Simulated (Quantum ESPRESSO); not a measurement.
# LiBr (Fm-3m): zone-centre phonons, part 2 of 2

Which modes does LiBr (Fm-3m) have at the zone centre?

Quantum ESPRESSO 7.5; DFT LDA, scalar-relativistic, plane waves, PseudoDojo norm-conserving pseudopotentials.

So far. Step 2 (A first look): A gap of 4.6 eV opens on this mesh, so the crystal is taken as an insulator; the start stands at -2.8 GPa. Step 4 (Ground state): The cell stands at -0.01 GPa, close enough for phonons. The relaxed cell has a = 5.310 Å (conventional setting).

### 5. Zone-centre response

At q = 0 one unit cell holds all displacements; symmetry groups them into irreducible representations that are solved one by one. The response to a field gives ε∞ and the Born charges, which polar modes need.

Input file ph.in:

```
phonons
&INPUTPH
  prefix = 'x'
  outdir = './tmp'
  fildyn = 'g.dyn'
  tr2_ph = 1.0d-18
  epsil  = .true.
/
0.000000000000 0.000000000000 0.000000000000
```

On the command line:

```bash
OMP_NUM_THREADS=1 mpirun -n 4 ph.x -nk 4 -in ph.in > ph.out
```

What it wrote:

```text
[banners, grids, parts of the stress and lines that vanish by symmetry left out]
[banner, memory and clock lines left out]
Program PHONON v.7.5

     ./tmp/x.save/

     IMPORTANT: XC functional enforced from input :
     Exchange-correlation= PW
                           (   1   4   0   0   0   0   0)
     Any further DFT definition will be discarded
     Please, verify this is what you really want

     G-vector sticks info

     Reading collected, re-writing distributed wavefunctions in ./tmp/

     Number and degeneracy of irreps per q-point
       N         xq(1)         xq(2)         xq(3)   N irreps
       1   0.000000000   0.000000000   0.000000000       2
        3   3

     Calculation of q =    0.0000000   0.0000000   0.0000000

     phonons

     bravais-lattice index     =            0
     lattice parameter (alat)  =       7.0955  a.u.
     unit-cell volume          =     252.6052 (a.u.)^3
     number of atoms/cell      =            2
     number of atomic types    =            2
     kinetic-energy cut-off    =      74.0000  Ry
     charge density cut-off    =     296.0000  Ry
     convergence threshold     =      1.0E-18
     beta                      =       0.7000
     number of iterations used =            4
     Exchange-correlation= PW
                           (   1   4   0   0   0   0   0)

     celldm(1)=    7.09555  celldm(2)=    0.00000  celldm(3)=    0.00000
     celldm(4)=    0.00000  celldm(5)=    0.00000  celldm(6)=    0.00000

     crystal axes: (cart. coord. in units of alat)
               a(1) = (  0.0000  0.7071  0.7071 )
               a(2) = (  0.7071  0.0000  0.7071 )
               a(3) = (  0.7071  0.7071  0.0000 )

     reciprocal axes: (cart. coord. in units 2 pi/alat)
               b(1) = ( -0.7071  0.7071  0.7071 )
               b(2) = (  0.7071 -0.7071  0.7071 )
               b(3) = (  0.7071  0.7071 -0.7071 )

     Atoms inside the unit cell:

     Cartesian axes

     site n.  atom      mass           positions (alat units)
        1  Li      6.9400   tau(    1) = (    0.00000    0.00000    0.00000  )
        2  Br     79.9040   tau(    2) = (    0.70711    0.70711    0.70711  )

     Computing dynamical matrix for
                    q = (   0.0000000   0.0000000   0.0000000 )

     49 Sym.Ops. (with q -> -q+G )

     G cutoff =  377.4883  (  21595 G-vectors)     FFT grid: ( 40, 40, 40)
     number of k points=    16
                       cart. coord. in units 2pi/alat
        k(    1) = (   0.0000000   0.0000000   0.0000000), wk =   0.0092593
        k(    2) = (   0.1178511   0.1178511  -0.1178511), wk =   0.0740741
        k(    3) = (   0.2357023   0.2357023  -0.2357023), wk =   0.0740741
        [... further k-points left out ...]

     PseudoPot. # 1 for Li read from file:
     ./pseudo/Li.upf
     Pseudo is Norm-conserving, Zval =  3.0
     Using radial grid of 1944 points,  4 beta functions with:
                l(1) =   0
                l(2) =   0
                l(3) =   1
                l(4) =   1

     PseudoPot. # 2 for Br read from file:
     ./pseudo/Br.upf
     Pseudo is Norm-conserving + core correction, Zval =  7.0
     Using radial grid of 1084 points,  6 beta functions with:
                l(1) =   0
                l(2) =   0
                l(3) =   1
                l(4) =   1
                l(5) =   2
                l(6) =   2

     Mode symmetry, O_h (m-3m)  point group:

     Electric field:
     Dielectric constant
     Born effective charges as d Force / d E

     Atomic displacements:
     There are    2 irreducible representations

     Representation     1      3 modes -  To be done

     Representation     2      3 modes -  To be done

     Alpha used in Ewald sum =   2.8000

     Electric Fields Calculation

      iter #   1   av.it.:   6.2
      thresh= 1.000E-02 alpha_mix =  0.700 |ddv_scf|^2 =  1.719E-07

      iter #   2   av.it.:  10.6
      thresh= 4.147E-05 alpha_mix =  0.700 |ddv_scf|^2 =  1.159E-08

      iter #   3   av.it.:  10.6
      thresh= 1.076E-05 alpha_mix =  0.700 |ddv_scf|^2 =  6.670E-11

      iter #   4   av.it.:  11.0
      thresh= 8.167E-07 alpha_mix =  0.700 |ddv_scf|^2 =  6.171E-13

      iter #   5   av.it.:  10.7
      thresh= 7.855E-08 alpha_mix =  0.700 |ddv_scf|^2 =  2.708E-15

      iter #   6   av.it.:  11.2
      thresh= 5.204E-09 alpha_mix =  0.700 |ddv_scf|^2 =  1.943E-17

      iter #   7   av.it.:  11.4
      thresh= 4.408E-10 alpha_mix =  0.700 |ddv_scf|^2 =  4.838E-20

     End of electric fields calculation

          Dielectric constant in cartesian axis

          (       3.731972232      -0.000000000      -0.000000000 )
          (      -0.000000000       3.731972232      -0.000000000 )
          (      -0.000000000      -0.000000000       3.731972232 )

          Effective charges (d Force / dE) in cartesian axis without acoustic sum rule applied (asr)

           atom    1  Li    Mean Z*:        1.21438
      Ex  (        1.21438       -0.00000       -0.00000 )
      Ey  (       -0.00000        1.21438       -0.00000 )
      Ez  (       -0.00000       -0.00000        1.21438 )
           atom    2  Br    Mean Z*:       -1.23061
      Ex  (       -1.23061       -0.00000       -0.00000 )
      Ey  (        0.00000       -1.23061       -0.00000 )
      Ez  (       -0.00000       -0.00000       -1.23061 )

          Effective charges Sum: Mean:       -0.01623
             -0.01623       -0.00000       -0.00000
             -0.00000       -0.01623       -0.00000
             -0.00000       -0.00000       -0.01623

          Effective charges (d Force / dE) in cartesian axis with asr applied:
           atom    1  Li    Mean Z*:        1.22249
      E*x (        1.22249        0.00000        0.00000 )
      E*y (       -0.00000        1.22249        0.00000 )
      E*z (        0.00000        0.00000        1.22249 )
           atom    2  Br    Mean Z*:       -1.22249
      E*x (       -1.22249       -0.00000       -0.00000 )
      E*y (        0.00000       -1.22249       -0.00000 )
      E*z (       -0.00000       -0.00000       -1.22249 )

     Representation #   1 modes #   1   2   3

     Self-consistent Calculation

      iter #   1   av.it.:   6.4
      thresh= 1.000E-02 alpha_mix =  0.700 |ddv_scf|^2 =  1.390E-07

      iter #   2   av.it.:  11.4
      thresh= 3.728E-05 alpha_mix =  0.700 |ddv_scf|^2 =  7.129E-09

      iter #   3   av.it.:  11.3
      thresh= 8.443E-06 alpha_mix =  0.700 |ddv_scf|^2 =  1.801E-10

      iter #   4   av.it.:  11.1
      thresh= 1.342E-06 alpha_mix =  0.700 |ddv_scf|^2 =  2.828E-13

      iter #   5   av.it.:  11.5
      thresh= 5.318E-08 alpha_mix =  0.700 |ddv_scf|^2 =  1.493E-15

      iter #   6   av.it.:  11.1
      thresh= 3.864E-09 alpha_mix =  0.700 |ddv_scf|^2 =  1.872E-17

      iter #   7   av.it.:  11.5
      thresh= 4.326E-10 alpha_mix =  0.700 |ddv_scf|^2 =  5.601E-20

     End of self-consistent calculation

     Convergence has been achieved

     Representation #   2 modes #   4   5   6

     Self-consistent Calculation

      iter #   1   av.it.:   5.7
      thresh= 1.000E-02 alpha_mix =  0.700 |ddv_scf|^2 =  8.640E-08

      iter #   2   av.it.:  11.3
      thresh= 2.939E-05 alpha_mix =  0.700 |ddv_scf|^2 =  2.502E-09

      iter #   3   av.it.:  11.9
      thresh= 5.002E-06 alpha_mix =  0.700 |ddv_scf|^2 =  1.418E-10

      iter #   4   av.it.:  11.8
      thresh= 1.191E-06 alpha_mix =  0.700 |ddv_scf|^2 =  1.007E-12

      iter #   5   av.it.:  11.9
      thresh= 1.004E-07 alpha_mix =  0.700 |ddv_scf|^2 =  4.415E-15

      iter #   6   av.it.:  11.4
      thresh= 6.645E-09 alpha_mix =  0.700 |ddv_scf|^2 =  8.065E-18

      iter #   7   av.it.:  11.6
      thresh= 2.840E-10 alpha_mix =  0.700 |ddv_scf|^2 =  1.236E-19

     End of self-consistent calculation

     Convergence has been achieved

     Number of q in the star =    1
     List of q in the star:
          1   0.000000000   0.000000000   0.000000000

          Dielectric constant in cartesian axis

          (       3.731972232      -0.000000000      -0.000000000 )
          (      -0.000000000       3.731972232      -0.000000000 )
          (      -0.000000000      -0.000000000       3.731972232 )

          Effective charges (d Force / dE) in cartesian axis without acoustic sum rule applied (asr)

           atom    1  Li    Mean Z*:        1.21438
      Ex  (        1.21438       -0.00000       -0.00000 )
      Ey  (       -0.00000        1.21438       -0.00000 )
      Ez  (       -0.00000       -0.00000        1.21438 )
           atom    2  Br    Mean Z*:       -1.23061
      Ex  (       -1.23061       -0.00000       -0.00000 )
      Ey  (        0.00000       -1.23061       -0.00000 )
      Ez  (       -0.00000       -0.00000       -1.23061 )

          Effective charges Sum: Mean:       -0.01623
             -0.01623       -0.00000       -0.00000
             -0.00000       -0.01623       -0.00000
             -0.00000       -0.00000       -0.01623

          Effective charges (d Force / dE) in cartesian axis with asr applied:
           atom    1  Li    Mean Z*:        1.22249
      E*x (        1.22249        0.00000        0.00000 )
      E*y (       -0.00000        1.22249        0.00000 )
      E*z (        0.00000        0.00000        1.22249 )
           atom    2  Br    Mean Z*:       -1.22249
      E*x (       -1.22249       -0.00000       -0.00000 )
      E*y (        0.00000       -1.22249       -0.00000 )
      E*z (       -0.00000       -0.00000       -1.22249 )

     Diagonalizing the dynamical matrix

     q = (    0.000000000   0.000000000   0.000000000 )

 **************************************************************************
     freq (    1) =       0.016745 [THz] =       0.558537 [cm-1]
     freq (    2) =       0.016745 [THz] =       0.558537 [cm-1]
     freq (    3) =       0.016745 [THz] =       0.558537 [cm-1]
     freq (    4) =       5.874455 [THz] =     195.950742 [cm-1]
     freq (    5) =       5.874455 [THz] =     195.950742 [cm-1]
     freq (    6) =       5.874455 [THz] =     195.950742 [cm-1]
 **************************************************************************

     Mode symmetry, O_h (m-3m)  point group:

     freq (   1-   3) =          0.6  [cm-1]   --> T_1u G_15  G_4- I
     freq (   4-   6) =        196.0  [cm-1]   --> T_1u G_15  G_4- I
```

The job ended after 17 s (4 MPI ranks of Intel Xeon Platinum 8559C (Emerald Rapids), shared host).

This step gave:

| Property | Result |
| --- | --- |
| miss of the charge sum rule | 0.01623 e |
| largest acoustic frequency at the zone centre before the sum rule | 0.56 cm⁻¹ |
| highest optical zone-centre mode (no LO-TO term) | 195.9 cm⁻¹ |
| lowest optical zone-centre mode | 195.9 cm⁻¹ |
| mean high-frequency dielectric constant | 3.732 |
| largest Born charge in size (third of the trace) | 1.231 e |

Born charge (rows field, columns displacement), before the sum rule (e), principal values of the symmetric part by kind of site:

| atom | atoms with these values | low | middle | high | mean |
| --- | --- | --- | --- | --- | --- |
| Li1 | 1 | 1.21 | 1.21 | 1.21 | 1.21 |
| Br2 | 1 | -1.23 | -1.23 | -1.23 | -1.23 |

In full for Li1:

```
1.21 0.00 0.00
0.00 1.21 0.00
0.00 0.00 1.21
```

High-frequency dielectric tensor:

```
3.73 0.00 0.00
0.00 3.73 0.00
0.00 0.00 3.73
```

The acoustic modes at Γ come out as far as 0.6 cm⁻¹ from zero, where they should vanish, a small numerical error; the Born charges miss their sum rule by 0.016 e, which is good.

### 6. Zone-centre analysis

A rigid shift of the crystal must cost nothing, but grids and finite bases break this; the acoustic sum rule is imposed before the matrix is diagonalised again. With Born charges the intensities follow, and the static dielectric tensor.

Input file dynmat.in:

```
&INPUT
  fildyn = 'g.dyn'
  asr    = 'simple'
  fileig = 'dynmat.eig'
  lperm  = .true.
/
```

On the command line:

```bash
dynmat.x -in dynmat.in > dynmat.out
```

What it wrote:

```text
[banner, memory and clock lines left out]
Program DYNMAT v.7.5

     Reading Dynamical Matrix from file g.dyn
     ...Force constants read
     ...epsilon and Z* read
     A direction for q was not specified:TO-LO splitting will be absent

     Polarizability (A^3 units)
     multiply by 0.523380 for Clausius-Mossotti correction
         8.137897   -0.000000   -0.000000
        -0.000000    8.137897   -0.000000
        -0.000000   -0.000000    8.137897

     IR activities are in (D/A)^2/amu units

# mode   [cm-1]    [THz]      IR
    1     -0.00   -0.0000    0.0000
    2     -0.00   -0.0000    0.0000
    3      0.00    0.0000    0.0000
    4    195.94    5.8741    5.3997
    5    195.94    5.8741    5.3997
    6    195.94    5.8741    5.3997

Electronic dielectric permittivity tensor (relative, adimensional)
         3.731972   -0.000000   -0.000000
        -0.000000    3.731972   -0.000000
        -0.000000   -0.000000    3.731972

 ... with zone-center polar mode contributions
        11.745653    0.000000    0.000000
         0.000000   11.745653   -0.000000
         0.000000   -0.000000   11.745653
```

The job ended after 0.61 s (1 thread).

This step gave:

| Property | Result |
| --- | --- |
| mean static dielectric constant | 11.75 |

Unit eigenvectors of the mass-weighted matrix after the sum rule; no LO-TO term. Modes at Γ, with each element's share of the kinetic energy:

| mode | frequency (cm⁻¹) | symmetry | Li % | Br % |
| --- | --- | --- | --- | --- |
| 1 | 0.0 | acoustic | 8 | 92 |
| 2 | 0.0 | acoustic | 8 | 92 |
| 3 | 0.0 | acoustic | 8 | 92 |
| 4 | 195.9 | T1u | 92 | 8 |
| 5 | 195.9 | T1u | 92 | 8 |
| 6 | 195.9 | T1u | 92 | 8 |

Displacements in mode 4 (195.9 cm⁻¹), the largest set to 1:
```
Li1  0.00  0.00  1.00
Br2  0.00  0.00 -0.09
```

Degenerate modes summed, no LO-TO term. Lines of the infrared spectrum (strongest = 100):

| position (cm⁻¹) | lines merged | label | IR intensity, relative |
| --- | --- | --- | --- |
| 196 | 3 | T1u | 100 |

Static dielectric tensor (ions relaxed, fixed cell):

```
11.75  0.00  0.00
 0.00 11.75  0.00
 0.00  0.00 11.75
```

The rule moves no optical mode by more than 0.1 cm⁻¹.

### 7. Modes along a direction of q (1 0 0)

A longitudinal polar mode sets up a macroscopic field that stiffens it; the term hangs on the direction from which q goes to zero.

Input file dynmat.in:

```
&INPUT
  fildyn = 'g.dyn'
  asr    = 'simple'
  fileig = 'dynmat.eig'
  q(1)   = 1.0
  q(2)   = 0.0
  q(3)   = 0.0
/
```

On the command line:

```bash
dynmat.x -in dynmat.in > dynmat.out
```

What it wrote:

```text
[banner, memory and clock lines left out]
Program DYNMAT v.7.5

     Reading Dynamical Matrix from file g.dyn
     ...Force constants read
     ...epsilon and Z* read

     Polarizability (A^3 units)
     multiply by 0.523380 for Clausius-Mossotti correction
         8.137897   -0.000000   -0.000000
        -0.000000    8.137897   -0.000000
        -0.000000   -0.000000    8.137897

     IR activities are in (D/A)^2/amu units

# mode   [cm-1]    [THz]      IR
    1     -0.00   -0.0000    0.0000
    2      0.00    0.0000    0.0000
    3      0.00    0.0000    0.0000
    4    195.94    5.8741    5.3997
    5    195.94    5.8741    5.3997
    6    347.61   10.4211    5.3997
```

Elapsed: 0.59 s, on 1 thread.

Numbers from this step:

```yaml
highest_mode_moved_by_the_lo_to_term: 347.6 cm⁻¹
```

Zone-centre frequencies as printed; negative means imaginary. Modes:

| mode | frequency (cm⁻¹) |
| --- | --- |
| 1 | 0 |
| 2 | 0 |
| 3 | 0 |
| 4 | 195.9 |
| 5 | 195.9 |
| 6 | 347.6 |

The field moves one mode, from 196 to 348 cm⁻¹; the others stay.

### 8. Outcome

```yaml
space_group_after_relaxation: Fm-3m
volume_per_atom: 18.7 Å³
gap_on_the_k_mesh: 5.15 eV
highest_optical_zone_centre_mode_no_lo_to_term: 195.9 cm⁻¹
highest_mode_moved_by_the_lo_to_term: 347.6 cm⁻¹
mean_high_frequency_dielectric_constant: 3.73
largest_born_charge_in_size_third_of_the_trace: 1.23 e
mean_static_dielectric_constant: 11.7
imaginary_optical_modes_at_the_zone_centre_no_q_mesh_in_this_session: none
```

At the LDA level the optical modes of LiBr (Fm-3m) at the zone centre (no LO-TO term) lie at 196 cm⁻¹. Along the directions run, the highest mode that the macroscopic field moves lies at 348 cm⁻¹. Lattice motion raises the mean dielectric constant from 3.732 to 11.75. The Born charge of Br is -1.231 e against a formal charge of -1, somewhat above it. The Lyddane-Sachs-Teller relation holds: (ωLO/ωTO)² is 3.15 and ε₀/ε∞ is 3.15. Left out of this account: PBE with PseudoDojo NC, since it is gradient-corrected and no frozen-mode check or second program bears its response out; PBEsol with PseudoDojo NC, since it is gradient-corrected and no frozen-mode check or second program bears its response out. What is said of the levels holds for those shown. These are harmonic frequencies at zero temperature: anharmonic shifts and linewidths and thermal expansion are left out.

[Host names and launcher messages were left out of these logs when they were recorded.]

[Logs are printed without paths, hosts, clocks, repeated set-up lines and the standing remarks that a program may print on its own settings, such as how far it seeks lower states.]

[Hosts, paths, dates, database ids (printed as entryN), source tags and the programs' standing remarks are cut or masked in the printed files.]
